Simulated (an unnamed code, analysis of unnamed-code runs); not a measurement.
## V_Cl in LiCl (Fm-3m), charge +1

Wanted: the geometry of V_Cl at charge +1 in LiCl (Fm-3m), and the states that it brings. We take a cell of 54 host atoms with 1 Cl taken out.

Program: the unnamed code. Level of theory: plane-wave PAW DFT, PBE; relaxation and single points of a defect supercell at fixed charge in a uniform background. Results are calculated unless marked as measured.

### 1. Starting point

The cell holds 53 atoms: 27 Li and 26 Cl. Cell: a = 10.923 Å, b = 10.923 Å, c = 10.923 Å, α = 60.0°, β = 60.0°, γ = 60.0°. It derives from LiCl (space group Fm-3m). Nearest the centre at fractional (0.500, 0.500, 0.500): Li50 at 2.57 Å, Li34 at 2.57 Å, Li46 at 2.57 Å, Li28 at 2.57 Å, Li44 at 2.57 Å, Li32 at 2.57 Å, Cl16 at 3.64 Å, Cl24 at 3.64 Å. The cell carries charge +1.

Coordinates:

```xyz
53
Lattice="0.0000 7.7238 7.7238 7.7238 0.0000 7.7238 7.7238 7.7238 0.0000" Properties=species:S:1:pos:R:3 pbc="T T T"
Li    0.0000    0.0000    0.0000
Cl    2.5746    2.5746    2.5746
Li    2.5746    2.5746    0.0000
Cl    5.1492    5.1492    2.5746
Li    5.1492    5.1492    0.0000
Cl    7.7238    7.7238    2.5746
Li    2.5746    0.0000    2.5746
Cl    5.1492    2.5746    5.1492
Li    5.1492    2.5746    2.5746
Cl    7.7238    5.1492    5.1492
Li    7.7238    5.1492    2.5746
Cl   10.2984    7.7238    5.1492
Li    5.1492    0.0000    5.1492
Cl    7.7238    2.5746    7.7238
Li    7.7238    2.5746    5.1492
Cl   10.2984    5.1492    7.7238
Li   10.2984    5.1492    5.1492
Cl   12.8730    7.7238    7.7238
Li    0.0000    2.5746    2.5746
Cl    2.5746    5.1492    5.1492
Li    2.5746    5.1492    2.5746
Cl    5.1492    7.7238    5.1492
Li    5.1492    7.7238    2.5746
Cl    7.7238   10.2984    5.1492
Li    2.5746    2.5746    5.1492
Cl    5.1492    5.1492    7.7238
Li    5.1492    5.1492    5.1492
Li    7.7238    7.7238    5.1492
Cl   10.2984   10.2984    7.7238
Li    5.1492    2.5746    7.7238
Cl    7.7238    5.1492   10.2984
Li    7.7238    5.1492    7.7238
Cl   10.2984    7.7238   10.2984
Li   10.2984    7.7238    7.7238
Cl   12.8730   10.2984   10.2984
Li    0.0000    5.1492    5.1492
Cl    2.5746    7.7238    7.7238
Li    2.5746    7.7238    5.1492
Cl    5.1492   10.2984    7.7238
Li    5.1492   10.2984    5.1492
Cl    7.7238   12.8730    7.7238
Li    2.5746    5.1492    7.7238
Cl    5.1492    7.7238   10.2984
Li    5.1492    7.7238    7.7238
Cl    7.7238   10.2984   10.2984
Li    7.7238   10.2984    7.7238
Cl   10.2984   12.8730   10.2984
Li    5.1492    5.1492   10.2984
Cl    7.7238    7.7238   12.8730
Li    7.7238    7.7238   10.2984
Cl   10.2984   10.2984   12.8730
Li   10.2984   10.2984   10.2984
Cl   12.8730   12.8730   12.8730
```

Known beforehand: the electronic dielectric constant, 3.15, and the static one, 9.35, computed on the host (DFPT, PBEsol, on the LDA cell), and a cell off the functional's own equilibrium shifts the ionic part.

The cell's shortest repeat is 10.9 Å.

### 2. Relaxing the atoms, PBE

Random displacements of about 0.05 Å break the site symmetry at the start, so that the relaxation can reach a distorted minimum if there is one. Forces are taken at the zone centre alone. The cell holds 1 electron fewer than the neutral one, with a uniform background that keeps it neutral on the whole.

qp1.relax_smeared/input.yaml

```yaml
crystal:
  lattice:
    - [0.0, 2.57460719, 2.57460719]
    - [2.57460719, 0.0, 2.57460719]
    - [2.57460719, 2.57460719, 0.0]
  atoms:
    - { symbol: Li, position: [0.0, 0.0, 0.0] }
    - { symbol: Cl, position: [0.5, 0.5, 0.5] }
  supercell: [3, 3, 3]
  defects: [{ vacancy: 27 }]
total_charge: 1
basis:
  ecutwfc: 420
  xc_grid: 2
hamiltonian:
  xc: pbe
  pseudopotentials: { kind: paw, paw: { folder: soft_1 } }
kpoints:
  mp_grid: { grid: [1, 1, 1] }
scf:
  occupations: { method: fermi_dirac, width: 0.01 }
  max_iter: 80
output:
  forces: true
  charged_corrections: { epsilon: 3.15, static_epsilon: 9.35 }
relax:
  f_tol: 0.01
  max_steps: 80
  random_displacement: { amplitude: 0.05, seed: 4324 }
checkpoint:
  write: "../qp1.relax_smeared.run"
  compress: false
  write_wavefunctions: true
  write_every: 100000
```

Command:

```
dft run input.yaml --threads 4 --pin off --max-ram 7536MiB --backend cpu --events-out ev --progress --plain --runs-dir out
```

Numbers of over 12 decimals in the logs are rounded to 6 here.

The log of the run:

```text
[... repeated set-up lines and file paths are left out, and long positions are rounded to six places ...]
Engine: dft, aarch64-unknown-linux-gnu
Pseudopotentials: kind: paw
Pseudopotential: Li, paw, valence charge 3, recommended cutoff 420 eV (normal), soft_1/Li.paw
Pseudopotential: Cl, paw, valence charge 7, recommended cutoff 420 eV (normal), soft_1/Cl.paw
Functional definition: PBE
  parameter kappa = 0.804
  parameter beta = 0.066725
  exchange = pbe_x(kappa = kappa, mu = beta*pi^2/3)
  correlation = pbe_c(beta = beta)
Crystal: 53 atoms, lattice volume = 921.567 Å³
Basis set: ecut = 420 eV, 18053 PW (Γ), exchange–correlation on 150×150×150 points (8 copies of the dense FFT grid, shifted against one another)
Bands: 184, of which v1, the nominal top of the filled ones, is band 131 counted from 1 (130 counted from 0)
Symmetry: 1 space group operations
k-points: 1
Non-local potential: Li, projectors of the file, l = 0: 3, l = 1: 2, l = 2: 1
Non-local potential: Cl, projectors of the file, l = 0: 2, l = 1: 2, l = 2: 1
PAW form: soft (Blöchl's): semilocal exchange-correlation on the pseudo side does not see the compensation charge
PAW one-centre angular grid: Li, 110 points (default); XC on 96 Gauss nodes
PAW one-centre angular grid: Cl, 110 points (default); XC on 64 Gauss nodes
Initial density: superposition of atomic densities (chi_scale 0.1, normalization cell, long waves kept (reshape's long-wave potential 0.20 eV rms))
Initial wavefunctions: pseudopotential atomic-orbital guess
Functional: x = pbe(κ = 0.804, μ = 0.219515), c = pbe(β = 0.066725)
SCF iter   1: F=—  HF=-33690.351078 eV  |F-HF|=—  |Δ(HF+E_count)|=         —  Δρ=3.00e-2  dr2=6.15e0  ethr=3.10e-3  ⟨swp⟩=6.0  Hψ=775  notcnv=0  defer=32
preconditioner: auto → Resta (q_TF=auto, 2.212 Å⁻¹)  ε∞=3.0  [insulator: Δε(μ)=3.605 eV  Ē_g=12.631 eV  σ=0.010 eV  W_gap=1.00  n_scr=168 (ndim 8)  ℏωp=17.6 eV  f_vac=0.000  D(μ)=0.00/eV (n_scr^D=0)  ε∞_Penn≈3.0]
SCF iter   2: F=—  HF=-33691.202440 eV  |F-HF|=—  |Δ(HF+E_count)|=   8.51e-1  Δρ=1.71e-2  dr2=2.26e0  ethr=2.35e-3  ⟨swp⟩=2.0  Hψ=221  notcnv=0  defer=44
SCF iter   3: F=—  HF=-33691.265980 eV  |F-HF|=—  |Δ(HF+E_count)|=   6.35e-2  Δρ=1.80e-3  dr2=3.53e-2  ethr=8.61e-4  ⟨swp⟩=4.0  Hψ=235  notcnv=0  defer=44
SCF iter   4: F=—  HF=-33691.298814 eV  |F-HF|=—  |Δ(HF+E_count)|=   3.28e-2  Δρ=4.22e-4  dr2=4.78e-3  ethr=1.35e-5  ⟨swp⟩=4.0  Hψ=245  notcnv=0  defer=44
SCF iter   5: F=—  HF=-33691.305758 eV  |F-HF|=—  |Δ(HF+E_count)|=   6.94e-3  Δρ=1.21e-4  dr2=3.78e-4  ethr=1.82e-6  ⟨swp⟩=4.0  Hψ=286  notcnv=0  defer=44
SCF iter   6: F=—  HF=-33691.306873 eV  |F-HF|=—  |Δ(HF+E_count)|=   1.12e-3  Δρ=3.86e-5  dr2=2.90e-5  ethr=1.44e-7  ⟨swp⟩=4.0  Hψ=376  notcnv=0  defer=44
SCF iter   7: F=—  HF=-33691.306977 eV  |F-HF|=—  |Δ(HF+E_count)|=   1.04e-4  Δρ=1.66e-5  dr2=3.01e-6  ethr=9.54e-10  ⟨swp⟩=6.0  Hψ=617  notcnv=0
SCF iter   8: F=-33691.306980 eV  HF=-33691.306980 eV  |F-HF|=3.83e-7  |Δ(HF+E_count)|=   2.84e-6  Δρ=3.06e-6  dr2=6.90e-8  ethr=9.54e-10  ⟨swp⟩=5.0  Hψ=502  notcnv=0
SCF 1 converged in 8 iterations: F = -33691.306980 eV  dr2 = 6.90e-8
  greatest PAW one-centre occupation: 1.000 electrons in one spin orbital (limit 2), on the Li atom at site 43 (counted from 0), in its partial waves of l = 0
relax step   1: F+E_penalty+E_count = -33691.30698018 eV  Δ(F+E_penalty+E_count) = +0.000e0 eV  max|allowed force component| = 9.310e-1 eV/Å  Δτ_max = 0.0000 Å  (8 SCF iters, dr2 threshold 2.50e-6 eV, accepted)
[... the SCF cycles and remarks between the steps are left out from here to the last step ...]
relax step   2: F+E_penalty+E_count = -33692.29969792 eV  Δ(F+E_penalty+E_count) = -9.927e-1 eV  max|allowed force component| = 3.266e-1 eV/Å  Δτ_max = 0.1949 Å  (6 SCF iters, dr2 threshold 5.42e-5 eV, accepted)
relax step   3: F+E_penalty+E_count = -33692.39409709 eV  Δ(F+E_penalty+E_count) = -9.440e-2 eV  max|allowed force component| = 2.896e-1 eV/Å  Δτ_max = 0.2000 Å  (7 SCF iters, dr2 threshold 6.67e-6 eV, accepted)
relax step   4: F+E_penalty+E_count = -33692.45124449 eV  Δ(F+E_penalty+E_count) = -5.715e-2 eV  max|allowed force component| = 5.002e-3 eV/Å  Δτ_max = 0.0710 Å  (7 SCF iters, dr2 threshold 1.03e-5 eV, accepted)
iter 1 solved again at ethr=2.94e-10 eV; its pass at ethr=3.10e-3 eV (dr2=7.70e-7 eV) is discarded
SCF iter   1: F=—  HF=-33692.451406 eV  |F-HF|=—  |Δ(HF+E_count)|=         —  Δρ=6.40e-6  dr2=7.67e-7  ethr=2.94e-10  ⟨swp⟩=1.0  Hψ=512  notcnv=0  defer=44
SCF iter   2: F=—  HF=-33692.451245 eV  |F-HF|=—  |Δ(HF+E_count)|=   1.61e-4  Δρ=2.14e-6  dr2=7.44e-8  ethr=3.82e-11  ⟨swp⟩=4.0  Hψ=726  notcnv=0
SCF iter   3: F=-33692.451245 eV  HF=-33692.451245 eV  |F-HF|=1.41e-9  |Δ(HF+E_count)|=   1.41e-8  Δρ=6.66e-7  dr2=7.47e-9  ethr=2.84e-11  ⟨swp⟩=2.0  Hψ=537  notcnv=0
SCF 5 converged in 3 iterations: F = -33692.451245 eV  dr2 = 7.47e-9
relax step   5: F+E_penalty+E_count = -33692.45124486 eV  Δ(F+E_penalty+E_count) = -3.670e-7 eV  max|allowed force component| = 4.818e-3 eV/Å  Δτ_max = 0.0000 Å  (3 SCF iters, accepted)
NSCF: frozen V_eff on 1 k-points
the band table was solved once a step of the walk had ended and its energy, with any forces and stress, was formed, with the checks that follow a solve (1111 applications of the Hamiltonian). They found nothing against the state; [...]
SCF converged after 3 iterations
Free energy (F): -33692.451245 eV
Harris-Foulkes:  -33692.451245 eV  (|F-HF|=1.41e-9)
Internal energy: -33692.451245 eV  (E = F + TS)
E sigma→0 (E₀):  -33692.451245 eV
Fermi energy:    4.077614 eV
--- Per-component energies (eV) ---
  E_band       = -2837.363088
  E_kinetic    = 4430.493389
  E_local      = -9216.773453  (includes V_loc(G=0)·N_el)
  E_nonlocal   = 277.944038
  E_hartree    = 2792.795989
  E_xc         = -3052.436845
  E_vxc        = -3362.555563  (∫ρ·V_xc dr)
  E_paw        = -17790.441751  (= ΣΔE_a)
  E_vpaw       = -552.070135  (= ΣTr[D̂ρ^β])
  E_aug_tail   = 0.009428  (compensation charges beyond the density's cutoff)
  E_ewald      = -11134.042040
  E_smearing   = -0.000000  (= −TS)
  E_closure    = 0.000000  (closes the sum)
  E_deformation_potential = 10.992143  (in the stress; not in F)
  Σ components = -33692.451245   (vs F -33692.451245, Δ=0.00e0)
--- Forces (eV/Å), atoms counted from 1 ---
  atom   1  Li    -0.00028140    -0.00069638     0.00109861
  atom   2  Cl     0.00124872     0.00051538     0.00156735
  [... 25 atoms left out ...]
  atom  28  Li     0.00175268    -0.00325435     0.00481791
  atom  29  Cl    -0.00108235    -0.00255823    -0.00288839
  [... 2 atoms left out ...]
  atom  32  Li     0.00205267     0.00450132     0.00127924
  atom  33  Cl    -0.00286303    -0.00103201    -0.00160402
  atom  34  Li    -0.00385153     0.00099569     0.00048860
  [... 4 atoms left out ...]
  atom  39  Cl     0.00142994    -0.00191585     0.00313855
  [... 4 atoms left out ...]
  atom  44  Li     0.00342177    -0.00023817    -0.00129713
  atom  45  Cl    -0.00144667    -0.00113669    -0.00388133
  atom  46  Li    -0.00003215    -0.00412764     0.00235257
  [... 3 atoms left out ...]
  atom  50  Li     0.00021197    -0.00231953    -0.00459850
  [... 3 atoms left out ...]
  max |Σ_I F_I| component: 1.67e-6 eV/Å
--- Charged-cell corrections in eV (Makov–Payne, q = +1.000 e, ε = 9.350) ---
  F (periodic)     = -33692.451245  (uncorrected; the corrections below are reported, never added to it)
  E_corr1          = +0.228546  (monopole, q²α_M/2εL)
  F Makov-Payne    = -33692.222699  (F + E_corr1; no measured alignment; for a localised charge, not one spread in a band: unchecked)
  no potential alignment in this run, which stands beside a crystal: run the host's input off dft write-host-input, and read the two finished runs by dft place-levels (neither reads a slab, a wire or a sheet, whose cell leaves a vacuum)
--- Band table (eV) ---
  k-point 0: bands = ["-42.1685", "-42.1683", "-42.1683", "-42.1680", [... 176 left out ...] "11.5198", "11.5204", "11.5260", "11.5266"]
--- Relaxed structure (5 steps of the walk, 5 accepted, 0 SCFs on fresh bases) ---
  F+E_penalty+E_count = -33692.45124486 eV   max|allowed force component| = 4.818e-3 eV/Å
  atoms:
    - { symbol: Li, position: [-0.000146, 5.406797100779393e-6, 0.000305] }
    - { symbol: Cl, position: [0.166208, 0.166517, 0.166539] }
    [... 25 atoms left out ...]
    - { symbol: Li, position: [0.315067, 0.314474, 0.685500] }
    - { symbol: Cl, position: [0.500025, 0.500075, 0.826999] }
    [... 2 atoms left out ...]
    - { symbol: Li, position: [0.314701, 0.685055, 0.314919] }
    - { symbol: Cl, position: [0.499841, 0.826999, 0.500217] }
    - { symbol: Li, position: [0.314593, 0.685359, 0.685284] }
    [... 4 atoms left out ...]
    - { symbol: Cl, position: [0.826590, 0.173320, 0.500231] }
    [... 4 atoms left out ...]
    - { symbol: Li, position: [0.685189, 0.315056, 0.314865] }
    - { symbol: Cl, position: [0.826930, 0.500233, 0.500093] }
    - { symbol: Li, position: [0.684887, 0.314757, 0.685576] }
    [... 3 atoms left out ...]
    - { symbol: Li, position: [0.685325, 0.685123, 0.315134] }
    [... 3 atoms left out ...]
```

Wall time 34 s (4 threads of Arm Neoverse N1, shared host); peak memory 0.9 GiB.

Step by step:

| step | energy less that of the first step (eV) | largest force component (eV/Å) |
| --- | --- | --- |
| 1 | 0.0000 | 0.9310 |
| 2 | -0.9927 | 0.3266 |
| 3 | -1.0871 | 0.2896 |
| 4 | -1.1443 | 0.0050 |
| 5 | -1.1443 | 0.0048 |

The atoms that moved most (Å, from the sites as typed, ahead of the random displacement, the mean shift of all atoms taken out):

| atom | dx | dy | dz | length |
| --- | --- | --- | --- | --- |
| Li50 | 0.000 | 0.003 | 0.287 | 0.287 |
| Li32 | -0.002 | -0.287 | -0.002 | 0.287 |
| Li28 | -0.002 | 0.004 | -0.287 | 0.287 |
| Li46 | 0.000 | 0.286 | -0.003 | 0.286 |
| Li34 | 0.286 | -0.002 | 0.000 | 0.286 |
| Li44 | -0.286 | 0.000 | 0.002 | 0.286 |
| Cl39 | 0.051 | -0.051 | -0.001 | 0.072 |
| Cl29 | -0.050 | -0.049 | 0.001 | 0.071 |

The largest force component ends at 0.0048 eV/Å, within the tolerance of 0.01 eV/Å. The energy fell by 1.14 eV, counted from the randomly displaced start.

Neighbours of the ideal centre at the end:

| atom | distance (Å) |
| --- | --- |
| Li44 | 2.858 |
| Li32 | 2.861 |
| Li50 | 2.861 |
| Li28 | 2.861 |
| Li46 | 2.861 |
| Li34 | 2.863 |
| Cl39 | 3.568 |
| Cl26 | 3.569 |
| Cl10 | 3.570 |
| Cl22 | 3.571 |
| Cl43 | 3.571 |
| Cl31 | 3.571 |
| Cl33 | 3.572 |
| Cl12 | 3.572 |
| Cl24 | 3.572 |
| Cl29 | 3.572 |

(Part 1 of 2 ends here.)

[Logs are printed without paths, hosts, clocks, repeated set-up lines and the standing remarks that a program may print on its own settings, such as how far it seeks lower states.]

[Hosts, paths, dates, database ids (printed as entryN), source tags and the programs' standing remarks are cut or masked in the printed files.]

[A defect's name tells the site on which it was built; relaxed atoms can leave that site.]

[For some hosts the program warned that the k-mesh of the response run may be too coarse for force constants and the static dielectric constant; such warnings are not shown here.]
